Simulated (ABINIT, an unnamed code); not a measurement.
# Quasiparticle gap of BaLiF3 (Pm-3m) in ABINIT, part 3 of 3

How does a plane-wave GW calculation on BaLiF3 (Pm-3m) run from the first input to the gap?

ABINIT 10.8.3.22 (patched build); LDA and many-body steps on it, plane waves. Known limits of the many-body steps: not at the basis limit; no spin-orbit coupling; coarse k mesh.

So far. Step 4 (Empty states on the mesh, 2×2×2 mesh, 52 bands): On this mesh the gap is 6.550 eV. Step 5 (Screening, 2×2×2 mesh, 48 bands, screening to 98 eV): Local fields lower ε∞ by 7 %. On a Γ-centred mesh this coarse the value itself is usually too large, while a short band sum pulls it down.

## 6. Self-energy, 2×2×2 mesh, 48 bands, screening to 98 eV

The self-energy is evaluated for the states that the input lists, and the levels follow from it, in one-shot runs by the linearised quasiparticle equation.

This step: G0W0 on LDA, plane waves, norm-conserving pseudopotentials.

Contents of run.abi:

```
acell 3*1.0 Angstrom
rprim 
  3.988581640000 0.000000000000 0.000000000000
  0.000000000000 3.988581640000 0.000000000000
  0.000000000000 0.000000000000 3.988581640000
ntypat 3
znucl 56 3 9
natom 5
typat 1 2 3 3 3
xred 
  0.000000000000 0.000000000000 0.000000000000
  0.500000000000 0.500000000000 0.500000000000
  0.000000000000 0.500000000000 0.500000000000
  0.500000000000 0.500000000000 0.000000000000
  0.500000000000 0.000000000000 0.500000000000
pp_dirpath "pseudos"
pseudos "Ba.upf, Li.upf, F.upf"
ecut 36
ngkpt 2 2 2
nshiftk 1
shiftk 0 0 0
kptopt 1
chksymbreak 0
istwfk *1
occopt 1
irdwfk 1
optdriver 4
nband 48
gwcalctyp 0
ecutsigx 36
symsigma 1
nkptgw 1
kptgw 
  0.0000000000 0.0000000000 0.0000000000
bdgw 
  15 19
ecuteps 3.6
irdscr 1
ppmodel 1
indata_prefix "in"
outdata_prefix "out"
tmpdata_prefix "tmp"
```

Run with:

```
$ abinit run.abi > log
```

Numbers of over 12 decimals in the logs are rounded to 6 here.

Log:

```text
.Version 10.8.3.22 of ABINIT. v10.8.2 released Aug 2026.

 Symmetries : space group Pm -3 m (#221); Bravais cP (primitive cubic)
[... echo of the input left out ...]
== DATASET  1 ==================================================================
-   mpi_nproc: 1, omp_nthreads: -1 (-1 if OMP is not activated)

--- !DatasetInfo
iteration_state: {dtset: 1, }
dimensions: {natom: 5, nkpt: 4, mband: 48, nsppol: 1, nspinor: 1, nspden: 1, mpw: 4468, }
cutoff_energies: {ecut:  36.0, pawecutdg:  -1.0, }
electrons: {nelect:   3.40000000E+01, charge:   0.00000000E+00, occopt:   1.00000000E+00, tsmear:   1.00000000E-02, }

 SIGMA: Calculation of the GW corrections

 Based on a program developped by R.W. Godby, V. Olevano, G. Onida, and L. Reining.
 Incorporated in ABINIT by V. Olevano, G.-M. Rignanese, and M. Torrent.
.Using double precision arithmetic ; gwpc =  8

[... cell and pseudopotentials left out ...]
--------------------------------------------------------------------------------

 ==== K-mesh for the wavefunctions ====
 Number of points in the irreducible wedge :     4
[... list of points left out ...]
 Together with 48 symmetry operations and time-reversal symmetry
 yields     8 points in the full Brillouin Zone.

 ==== Q-mesh for screening function ====
 Number of points in the irreducible wedge :     4
[... list of points left out ...]
 Together with 48 symmetry operations and time-reversal symmetry
 yields     8 points in the full Brillouin Zone.

 vcoul_init : cutoff-mode = AUXILIARY_FUNCTION
 q-points for optical limit:   1
     1)      0.000010    0.000020    0.000030
 setmesh: FFT mesh size selected  =    45x   45x   45
          total number of points  =        91125

 Number of electrons calculated from density =   34.0000; Expected =   34.0000
 average of density, n =  0.079401
 r_s =    1.4433
 omega_plasma =   27.1812 [eV]

 === KS Band Gaps ===
  >>>> For spin  1
   Minimum direct gap =   6.5504 [eV], located at k-point      :   0.0000  0.0000  0.0000
   Fundamental gap    =   6.5504 [eV], Top of valence bands at :   0.0000  0.0000  0.0000
                                       Bottom of conduction at :   0.0000  0.0000  0.0000
 SIGMA fundamental parameters:
 PLASMON POLE MODEL  1
 number of plane-waves for SigmaX                 4385
 number of plane-waves for SigmaC and W            147
 number of plane-waves for wavefunctions          4385
 number of bands                                    48
 number of independent spin polarizations            1
 number of spinorial components                      1
 number of k-points in IBZ                           4
 number of q-points in IBZ                           4
 number of symmetry operations                      48
 number of k-points in BZ                            8
 number of q-points in BZ                            8
 number of frequencies for dSigma/dE                 9
 frequency step for dSigma/dE [eV]                0.25
 number of omega for Sigma on real axis              0
 max omega for Sigma on real axis  [eV]           0.00
 zcut for avoiding poles [eV]                     0.10

 EPSILON^-1 parameters (SCR file):
 dimension of the eps^-1 matrix on file            147
 dimension of the eps^-1 matrix used               147
 number of plane-waves for wavefunctions          4385
 number of bands                                    48
 number of q-points in IBZ                           4
 number of frequencies                               2
 number of real frequencies                          1
 number of imag frequencies                          1

 matrix elements of self-energy operator (all in [eV])

 Perturbative Calculation

--- !SelfEnergy_ee
iteration_state: {dtset: 1, }
kpoint     : [   0.000,    0.000,    0.000, ]
spin       : 1
KS_gap     :    6.550
QP_gap     :   10.152
Delta_QP_KS:    3.602
data: !SigmaeeData |
     Band     E0 <VxcDFT>   SigX SigC(E0)      Z dSigC/dE  Sig(E)    E-E0       E
       15   1.789 -22.500 -29.824   5.457   0.803  -0.245 -23.999  -1.500   0.290
       16   1.789 -22.500 -29.824   5.457   0.803  -0.245 -23.999  -1.500   0.290
       17   1.789 -22.500 -29.824   5.457   0.803  -0.245 -23.999  -1.500   0.290
       18   8.340 -10.222  -4.967  -2.868   0.880  -0.136  -8.120   2.102  10.442
       19   8.340 -10.222  -4.967  -2.868   0.880  -0.136  -8.120   2.102  10.442

== END DATASET(S) ==============================================================
================================================================================

 -outvars: echo values of variables after computation  --------
           etotal      0.0000000000E+00
            nband          48
             nkpt           4
          spgroup         221
 [... the other variables as echoed above ...]

 Calculation completed.
```

Numbers from this step:

```
G0W0 gap on the points computed              : 10.15 eV
starting gap on the mesh                     : 6.550 eV
k of the valence top                         : 0, 0, 0
k of the conduction bottom                   : 0, 0, 0
Z at the valence top                         : 0.803
Z at the conduction bottom                   : 0.88
least direct G0W0 gap on the computed points : 10.15 eV
```

The gap on the mesh goes from 6.55 eV to 10.15 eV, a correction of +3.60 eV.

Limits: finite bands, cutoff and mesh; no spin-orbit coupling; coarse k mesh. v1 is the top filled band, c1 the lowest empty one. The levels before and after the correction (eV, zero at the valence-band top of each column):

```
           conduction bottom  valence top
Kohn-Sham               6.55         0.00
     G0W0              10.15         0.00
```

```
             level  energy (eV)
Kohn-Sham  Γ v3-v1        0.000
Kohn-Sham  Γ c1-c2        6.550
     G0W0  Γ v3-v1        0.000
     G0W0  Γ c1-c2       10.152
```

## 8. Summary of results

* LDA gap: 6.55 eV, direct
* G0W0 gap on the mesh: 10.15 eV
* GW settings: 2×2×2 mesh, 48 bands, screening to 98 eV, Godby-Needs plasmon pole
* known limits: not at the basis limit; no spin-orbit coupling; coarse k mesh

**Reading.** G0W0 moves the gap on the mesh from 6.55 eV to 10.15 eV (+3.60 eV), with Z of 0.80 and 0.88 at the edges. Local fields lower the RPA ε∞ on this mesh from 2.86 to 2.67; a Γ-centred mesh this coarse tends to raise both, most where the direct gap is narrow, while a short band sum lowers them. Only 1 of the mesh's irreducible points was corrected, so a valley elsewhere could overtake. Bands and cutoff are finite, so the gap is not at the basis limit. The miss can reach some tenths of an eV and take either sign; the mesh is an error of its own. In the G0W0 run levels were corrected at 1 k point alone, so a gap called «on the mesh» is the least over those, and an edge elsewhere would be missed. The 2×2×2 mesh is coarse for this cell, which bears on the long-range parts of exchange and screening. This is the ideal cubic cell; many perovskites, halides above all, are cubic only on average, and local tilts or off-centring can widen the gap. The many-body steps are scalar-relativistic: spin-orbit coupling is not in them.

[Paths, hosts, dates, memory and timing lines, banners, echoed tables and standing remarks are left out of the program output.]

[Logs are printed without paths, hosts, clocks, repeated set-up lines and the standing remarks that a program may print on its own settings, such as how far it seeks lower states.]

[Runs of the session that timed out or met a known fault of the program may be left out.]

[Hosts, paths, dates, database ids (printed as entryN), source tags and the programs' standing remarks are cut or masked in the printed files.]

[G0W0 gaps are taken among the corrected bands and points alone; a level outside them can change the order at an edge.]

[Where the unnamed code stands beside ABINIT at settings called matched, ABINIT's density can come from a denser mesh and the files from another edition; pairs whose starting gaps differed by over 0.03 eV were left out, so agreement reads better than it is.]
